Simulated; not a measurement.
**YF3 (Pnma): V_Y, q = 0**

Aim: the structure, spin and electronic states of V_Y in YF3 (Pnma) with charge 0. The model is a cell of 64 host atoms with 1 Y taken out.

Calculated with an electronic-structure code; plane-wave PAW DFT, PBEsol; relaxation and single points of a defect supercell.

## Step 1: The starting structure

The cell holds 63 atoms: 15 Y and 48 F. Cell: a = 9.320 Å, b = 9.320 Å, c = 8.738 Å, α = 90.0°, β = 90.0°, γ = 85.6°. It derives from YF3 (space group Pnma). Nearest the centre at fractional (0.560, 0.690, 0.719): F53 at 2.28 Å, F41 at 2.28 Å, F57 at 2.28 Å, F44 at 2.28 Å, F61 at 2.28 Å, F48 at 2.29 Å, F46 at 2.30 Å, F63 at 2.30 Å.

Structure file:

```xyz
63
Lattice="6.3310 6.8394 0.0000 -6.3310 6.8394 0.0000 0.0000 0.0000 8.7381" Properties=species:S:1:pos:R:3 pbc="T T T"
Y    -2.3368    5.1295    4.1010
Y     3.9943    5.1295    4.1010
Y    -0.8287    1.7098    1.9165
Y    -0.8287    8.5492    1.9165
Y     0.8287    5.1295    2.4525
Y     0.8287   11.9689    2.4525
Y    -3.9943    8.5492    0.2680
Y     2.3368    8.5492    0.2680
F     1.0450    2.9878    1.6515
F     1.0450    9.8272    1.6515
F     2.1205    3.8515    3.8360
F     2.1205   10.6909    3.8360
F    -2.1205    7.2712    0.5330
F     4.2105    7.2712    0.5330
F    -1.0450    6.4075    2.7175
F     5.2860    6.4075    2.7175
F    -3.0192    8.5492    2.5753
F     3.3118    8.5492    2.5753
F    -0.1463    5.1295    0.3908
F    -0.1463   11.9689    0.3908
F     0.1463    1.7098    3.9782
F     0.1463    8.5492    3.9782
F    -3.3118    5.1295    1.7937
F     3.0192    5.1295    1.7937
F    -5.2860    7.2712    1.6515
F     1.0450    7.2712    1.6515
F    -4.2105    6.4075    3.8360
F     2.1205    6.4075    3.8360
F    -2.1205    2.9878    0.5330
F    -2.1205    9.8272    0.5330
F    -1.0450    3.8515    2.7175
F    -1.0450   10.6909    2.7175
Y    -2.3368    5.1295    8.4700
Y     3.9943    5.1295    8.4700
Y    -0.8287    1.7098    6.2855
Y     0.8287    5.1295    6.8216
Y     0.8287   11.9689    6.8216
Y    -3.9943    8.5492    4.6370
Y     2.3368    8.5492    4.6370
F     1.0450    2.9878    6.0206
F     1.0450    9.8272    6.0206
F     2.1205    3.8515    8.2051
F     2.1205   10.6909    8.2051
F    -2.1205    7.2712    4.9020
F     4.2105    7.2712    4.9020
F    -1.0450    6.4075    7.0865
F     5.2860    6.4075    7.0865
F    -3.0192    8.5492    6.9444
F     3.3118    8.5492    6.9444
F    -0.1463    5.1295    4.7598
F    -0.1463   11.9689    4.7598
F     0.1463    1.7098    8.3472
F     0.1463    8.5492    8.3472
F    -3.3118    5.1295    6.1627
F     3.0192    5.1295    6.1627
F    -5.2860    7.2712    6.0206
F     1.0450    7.2712    6.0206
F    -4.2105    6.4075    8.2051
F     2.1205    6.4075    8.2051
F    -2.1205    2.9878    4.9020
F    -2.1205    9.8272    4.9020
F    -1.0450    3.8515    7.0865
F    -1.0450   10.6909    7.0865
```

The host's dielectric constants go in as inputs: (2.82, 2.74, 2.68) for the electrons alone, (10.04, 9.91, 15.72) with the ions, from a response run on this crystal (DFPT, PBEsol) at that run's own cell.

The cell's shortest repeat is 8.7 Å.

Spin is on, and the cell's moment is fixed at 3 μB.

## Step 2: Geometry, PBEsol

Random displacements of about 0.05 Å break the site symmetry at the start, so that the relaxation can reach a distorted minimum if there is one. Forces are taken at one point at (¼, ¼, ¼). The moment is locked at 3 μB to get this spin state; other moments, where tried, are runs of their own.

The input, q0_M3.relax/input.yaml:

```yaml
crystal:
  lattice:
    - [6.33103595, 6.83936158, 0.0]
    - [-6.33103595, 6.83936158, 0.0]
    - [0.0, 0.0, 4.36903083]
  atoms:
    - { symbol: "Y", position: [0.19045052, 0.55954948, 0.93865484] }
    - { symbol: "Y", position: [0.69045052, 0.05954948, 0.93865484] }
    - { symbol: "Y", position: [0.05954948, 0.19045052, 0.43865484] }
    - { symbol: "Y", position: [0.55954948, 0.69045052, 0.43865484] }
    - { symbol: "Y", position: [0.44045052, 0.30954948, 0.56134516] }
    - { symbol: "Y", position: [0.94045052, 0.80954948, 0.56134516] }
    - { symbol: "Y", position: [0.30954948, 0.94045052, 0.06134516] }
    - { symbol: "Y", position: [0.80954948, 0.44045052, 0.06134516] }
    - { symbol: F, position: [0.30095837, 0.13589913, 0.3780092] }
    - { symbol: F, position: [0.80095837, 0.63589913, 0.3780092] }
    - { symbol: F, position: [0.44904163, 0.11410087, 0.8780092] }
    - { symbol: F, position: [0.94904163, 0.61410087, 0.8780092] }
    - { symbol: F, position: [0.36410087, 0.69904163, 0.1219908] }
    - { symbol: F, position: [0.86410087, 0.19904163, 0.1219908] }
    - { symbol: F, position: [0.38589913, 0.55095837, 0.6219908] }
    - { symbol: F, position: [0.88589913, 0.05095837, 0.6219908] }
    - { symbol: F, position: [0.38655222, 0.86344778, 0.58945129] }
    - { symbol: F, position: [0.88655222, 0.36344778, 0.58945129] }
    - { symbol: F, position: [0.36344778, 0.38655222, 0.08945129] }
    - { symbol: F, position: [0.86344778, 0.88655222, 0.08945129] }
    - { symbol: F, position: [0.13655222, 0.11344778, 0.91054871] }
    - { symbol: F, position: [0.63655222, 0.61344778, 0.91054871] }
    - { symbol: F, position: [0.11344778, 0.63655222, 0.41054871] }
    - { symbol: F, position: [0.61344778, 0.13655222, 0.41054871] }
    - { symbol: F, position: [0.11410087, 0.94904163, 0.3780092] }
    - { symbol: F, position: [0.61410087, 0.44904163, 0.3780092] }
    - { symbol: F, position: [0.13589913, 0.80095837, 0.8780092] }
    - { symbol: F, position: [0.63589913, 0.30095837, 0.8780092] }
    - { symbol: F, position: [0.05095837, 0.38589913, 0.1219908] }
    - { symbol: F, position: [0.55095837, 0.88589913, 0.1219908] }
    - { symbol: F, position: [0.19904163, 0.36410087, 0.6219908] }
    - { symbol: F, position: [0.69904163, 0.86410087, 0.6219908] }
  supercell: [1, 1, 2]
  defects: [{ vacancy: 35 }]
basis:
  ecutwfc: 420
  xc_grid: 2
hamiltonian:
  xc: pbesol
kpoints:
  mp_grid: { grid: [1, 1, 1], shift: [0.25, 0.25, 0.25] }
magnetization:
  spin_polarized: true
  initial_magnetization: 3
  spin_locking: { lock_magnetization: hard }
scf:
  occupations: { method: fixed }
  max_iter: 100
output:
  forces: true
  charged_corrections: { epsilon: [2.82, 2.74, 2.68], static_epsilon: [10.04, 9.91, 15.72] }
relax:
  f_tol: 0.02
  max_steps: 80
  random_displacement: { amplitude: 0.05, seed: 773 }
checkpoint:
  write: "../q0_M3.relax.run"
  compress: false
  write_wavefunctions: true
  write_every: 100000
```

The run is started by

```sh
dft run input.yaml --threads 8 --pin off --max-ram 14131MiB --backend cpu --events-out ev --progress --plain --runs-dir out
```

Numbers of over 12 decimals in the logs are rounded to 6 here.

Output:

```text
[... repeated set-up lines and file paths are left out, and long positions are rounded to six places ...]
Engine: dft, aarch64-unknown-linux-gnu
Pseudopotentials: kind: paw
Pseudopotential: Y, paw, valence charge 11, recommended cutoff 420 eV (normal), Y.paw
Pseudopotential: F, paw, valence charge 7, recommended cutoff 420 eV (normal), F.paw
Functional definition: PBEsol
  exchange = pbesol_x
  correlation = pbesol_c
Crystal: 63 atoms, lattice volume = 756.720 Å³
Basis set: ecut = 420 eV, 14795 PW (Γ), exchange–correlation on 128×128×120 points (8 copies of the dense FFT grid, shifted against one another)
Bands: 315, of which v1, the nominal top of the filled ones, is band 251 counted from 1 (250 counted from 0)
Symmetry: 1 space group operations
k-points: 1
Non-local potential: Y, projectors of the file, l = 0: 3, l = 1: 2, l = 2: 2, l = 3: 1
Non-local potential: F, projectors of the file, l = 0: 2, l = 1: 2, l = 2: 1
PAW form: soft (Blöchl's): semilocal exchange-correlation on the pseudo side does not see the compensation charge
PAW frozen core: Y, regenerated for the run's functional, and the local potential with it (the file was generated under x = pbe(κ = 0.804, μ = 0.219515), c = pbe(β = 0.066725))
PAW frozen core: F, regenerated for the run's functional, and the local potential with it (the file was generated under x = pbe(κ = 0.804, μ = 0.219515), c = pbe(β = 0.066725))
PAW one-centre angular grid: Y, 590 points (default); XC on 64 Gauss nodes
PAW one-centre angular grid: F, 110 points (default); XC on 64 Gauss nodes
Initial density: superposition of atomic densities (chi_scale 0.1, normalization cell, long waves kept (reshape's long-wave potential 0.59 eV rms))
Starting moments: Σ|m| = 3 μB on 63 of 63 sites
Initial wavefunctions: pseudopotential atomic-orbital guess
Functional: x = pbesol(κ = 0.804, μ = 0.123457), c = pbesol(β = 0.046)
SCF iter   1: F=—  HF=-95489.047151 eV  |F-HF|=—  |Δ(HF+E_count)|=         —  Δρ=7.08e-2 (↑5.43e-2 ↓7.08e-2)  dr2=1.27e2  dr2_m=2.51e0  M=3.000 μB ∫|m|=3.207 μB  β_m=0.30  ethr=3.10e-3  ⟨swp⟩=5.0  Hψ=1838  notcnv=0  defer=118
preconditioner: auto → Resta (q_TF=auto, 2.547 Å⁻¹)  ε∞=4.5  [insulator: Δε(μ)=0.071 eV  Ē_g=15.763 eV  n_scr=218 (ndim 8)  ℏωp=29.3 eV  f_vac=0.009  ε∞_Penn≈4.5]
spin=Collinear: Resta preconditioning applied to the charge; magnetization (m = ρ↑ − ρ↓) channel mixes plain (no charge-response kernel on spin).
SCF iter   2: F=—  HF=-95466.743250 eV  |F-HF|=—  |Δ(HF+E_count)|=    2.23e1  Δρ=4.34e-2 (↑2.29e-2 ↓4.34e-2)  dr2=3.41e1  dr2_m=2.41e0  M=3.000 μB ∫|m|=3.226 μB  β_m=0.36  ethr=3.10e-3  ⟨swp⟩=3.0  Hψ=1028  notcnv=0  defer=118
SCF iter   3: F=—  HF=-95463.503003 eV  |F-HF|=—  |Δ(HF+E_count)|=    3.24e0  Δρ=5.08e-2 (↑1.56e-2 ↓5.08e-2)  dr2=3.08e1  dr2_m=3.55e0  M=3.000 μB ∫|m|=3.288 μB  β_m=0.33  ethr=3.10e-3  ⟨swp⟩=3.0  Hψ=978  notcnv=0  defer=122
[...]
SCF iter   7: F=—  HF=-95458.757994 eV  |F-HF|=—  |Δ(HF+E_count)|=    1.42e0  Δρ=3.16e-2 (↑4.39e-3 ↓3.16e-2)  dr2=9.83e0  dr2_m=1.57e0  M=3.000 μB ∫|m|=3.292 μB  β_m=0.22  ethr=2.67e-3  ⟨swp⟩=1.5  Hψ=675  notcnv=0  defer=123
SCF iter   8: F=—  HF=-95458.489722 eV  |F-HF|=—  |Δ(HF+E_count)|=   2.68e-1  Δρ=2.47e-2 (↑3.78e-3 ↓2.47e-2)  dr2=5.67e0  dr2_m=9.49e-1  M=3.000 μB ∫|m|=3.270 μB  β_m=0.25  ethr=1.96e-3  ⟨swp⟩=1.5  Hψ=593  notcnv=0  defer=122
SCF iter   9: F=—  HF=-95458.240490 eV  |F-HF|=—  |Δ(HF+E_count)|=   2.49e-1  Δρ=1.36e-2 (↑3.10e-3 ↓1.36e-2)  dr2=1.35e0  dr2_m=3.01e-1  M=3.000 μB ∫|m|=3.229 μB  β_m=0.29  ethr=1.13e-3  ⟨swp⟩=1.5  Hψ=517  notcnv=0  defer=120
SCF iter  10: F=—  HF=-95458.368887 eV  |F-HF|=—  |Δ(HF+E_count)|=   1.28e-1  Δρ=2.24e-2 (↑2.67e-3 ↓2.24e-2)  dr2=4.03e0  dr2_m=8.05e-1  M=3.000 μB ∫|m|=3.267 μB  β_m=0.22  ethr=2.70e-4  ⟨swp⟩=2.5  Hψ=542  notcnv=0  defer=124  recentre
[...]
SCF iter  91: F=—  HF=-95458.240099 eV  |F-HF|=—  |Δ(HF+E_count)|=   4.23e-8  Δρ=1.08e-3 (↑1.92e-5 ↓1.08e-3)  dr2=6.25e-3  dr2_m=2.03e-3  M=3.000 μB ∫|m|=3.236 μB  β_m=0.01  ethr=4.44e-7  ⟨swp⟩=1.0  Hψ=514  notcnv=0  defer=117
SCF iter  92: F=—  HF=-95458.240098 eV  |F-HF|=—  |Δ(HF+E_count)|=   1.37e-6  Δρ=1.40e-3 (↑1.89e-5 ↓1.40e-3)  dr2=1.06e-2  dr2_m=3.42e-3  M=3.000 μB ∫|m|=3.237 μB  β_m=0.03  ethr=4.44e-7  ⟨swp⟩=1.0  Hψ=514  notcnv=0  defer=117
SCF iter  93: F=—  HF=-95458.240169 eV  |F-HF|=—  |Δ(HF+E_count)|=   7.14e-5  Δρ=1.15e-2 (↑1.86e-5 ↓1.15e-2)  dr2=9.48e-1  dr2_m=2.30e-1  M=3.000 μB ∫|m|=3.244 μB  β_m=0.01  ethr=4.44e-7  ⟨swp⟩=1.0  Hψ=514  notcnv=0  defer=117  recentre
SCF iter  94: F=—  HF=-95458.240096 eV  |F-HF|=—  |Δ(HF+E_count)|=   7.32e-5  Δρ=1.40e-3 (↑1.83e-5 ↓1.40e-3)  dr2=1.07e-2  dr2_m=3.44e-3  M=3.000 μB ∫|m|=3.237 μB  β_m=0.01  ethr=4.44e-7  ⟨swp⟩=1.0  Hψ=514  notcnv=0  defer=117
SCF iter  95: F=—  HF=-95458.240097 eV  |F-HF|=—  |Δ(HF+E_count)|=   8.79e-7  Δρ=3.84e-3 (↑1.87e-5 ↓3.84e-3)  dr2=1.04e-1  dr2_m=2.56e-2  M=3.000 μB ∫|m|=3.235 μB  β_m=0.01  ethr=4.44e-7  ⟨swp⟩=1.0  Hψ=514  notcnv=0  defer=117  recentre
SCF iter  96: F=—  HF=-95458.240093 eV  |F-HF|=—  |Δ(HF+E_count)|=   4.18e-6  Δρ=2.11e-3 (↑1.86e-5 ↓2.11e-3)  dr2=2.69e-2  dr2_m=7.74e-3  M=3.000 μB ∫|m|=3.238 μB  β_m=0.00  ethr=4.44e-7  ⟨swp⟩=1.0  Hψ=514  notcnv=0  defer=117
SCF iter  97: F=—  HF=-95458.240096 eV  |F-HF|=—  |Δ(HF+E_count)|=   3.63e-6  Δρ=8.10e-3 (↑1.97e-5 ↓8.10e-3)  dr2=3.57e-1  dr2_m=1.14e-1  M=3.000 μB ∫|m|=3.232 μB  β_m=0.00  ethr=4.44e-7  ⟨swp⟩=1.0  Hψ=514  notcnv=0  defer=117  recentre
SCF iter  98: F=—  HF=-95458.240095 eV  |F-HF|=—  |Δ(HF+E_count)|=   1.51e-6  Δρ=7.11e-3 (↑1.95e-5 ↓7.11e-3)  dr2=3.01e-1  dr2_m=8.76e-2  M=3.000 μB ∫|m|=3.233 μB  β_m=0.00  ethr=4.44e-7  ⟨swp⟩=1.0  Hψ=1152  notcnv=0
SCF iter  99: F=—  HF=-95458.240139 eV  |F-HF|=—  |Δ(HF+E_count)|=   4.41e-5  Δρ=1.17e-2 (↑2.08e-5 ↓1.17e-2)  dr2=9.35e-1  dr2_m=2.37e-1  M=3.000 μB ∫|m|=3.241 μB  β_m=0.00  ethr=4.44e-7  ⟨swp⟩=1.0  Hψ=1152  notcnv=0  recentre
SCF iter 100: F=—  HF=-95458.240089 eV  |F-HF|=—  |Δ(HF+E_count)|=   4.99e-5  Δρ=1.88e-3 (↑1.84e-5 ↓1.88e-3)  dr2=2.18e-2  dr2_m=6.12e-3  M=3.000 μB ∫|m|=3.237 μB  β_m=0.00  ethr=4.44e-7  ⟨swp⟩=1.0  Hψ=1152  notcnv=0
Error: did not converge after 100 iterations: dr2 = 2.18e-2 (threshold 1.00e-5), under the density mixer `msr1`, which `scf.mixing.algorithm: auto` chose by the deck's other keys (a typed `msr1` with `scf.mixing.negative_modes: turned` turns such directions [...]
```

It took 82 s on 8 threads of Arm Neoverse V1, shared host; peak memory 2.3 GiB.

Residual by cycle:

cycle, log10 residual and a bar from the least value:
```
        1        2.1 ##############################
       10        0.6 ####################
       19       -0.6 ###########
       28       -0.4 ############
       37        0.0 ###############
       46       -1.4 ######
       55       -0.9 #########
       64       -0.9 #########
       73       -2.2 
       82       -1.6 ####
       91       -2.2 
      100       -1.7 ####
```

No converged result was reached; the numbers in the log don't describe the system.

After 100 cycles the residual stands at 0.022, against 0.075 at cycle 51 and a least value of 0.0022. The cap of 100 cycles in the input ended the loop.

The program's message: “Error: did not converge after 100 iterations: dr2 = 2.18e-2 (threshold 1.00e-5), under the density mixer `msr1`, which `scf.mixing.algorithm: auto` chose by the deck's other keys (a typed `msr1` with …”

(Continued in part 2 of 3.)

[Logs are printed without paths, hosts, clocks, repeated set-up lines and the standing remarks that a program may print on its own settings, such as how far it seeks lower states.]

[Hosts, paths, dates, database ids (printed as entryN), source tags and the programs' standing remarks are cut or masked in the printed files.]

[A defect's name tells the site on which it was built; relaxed atoms can leave that site.]

[For some hosts the program warned that the k-mesh of the response run may be too coarse for force constants and the static dielectric constant; such warnings are not shown here.]
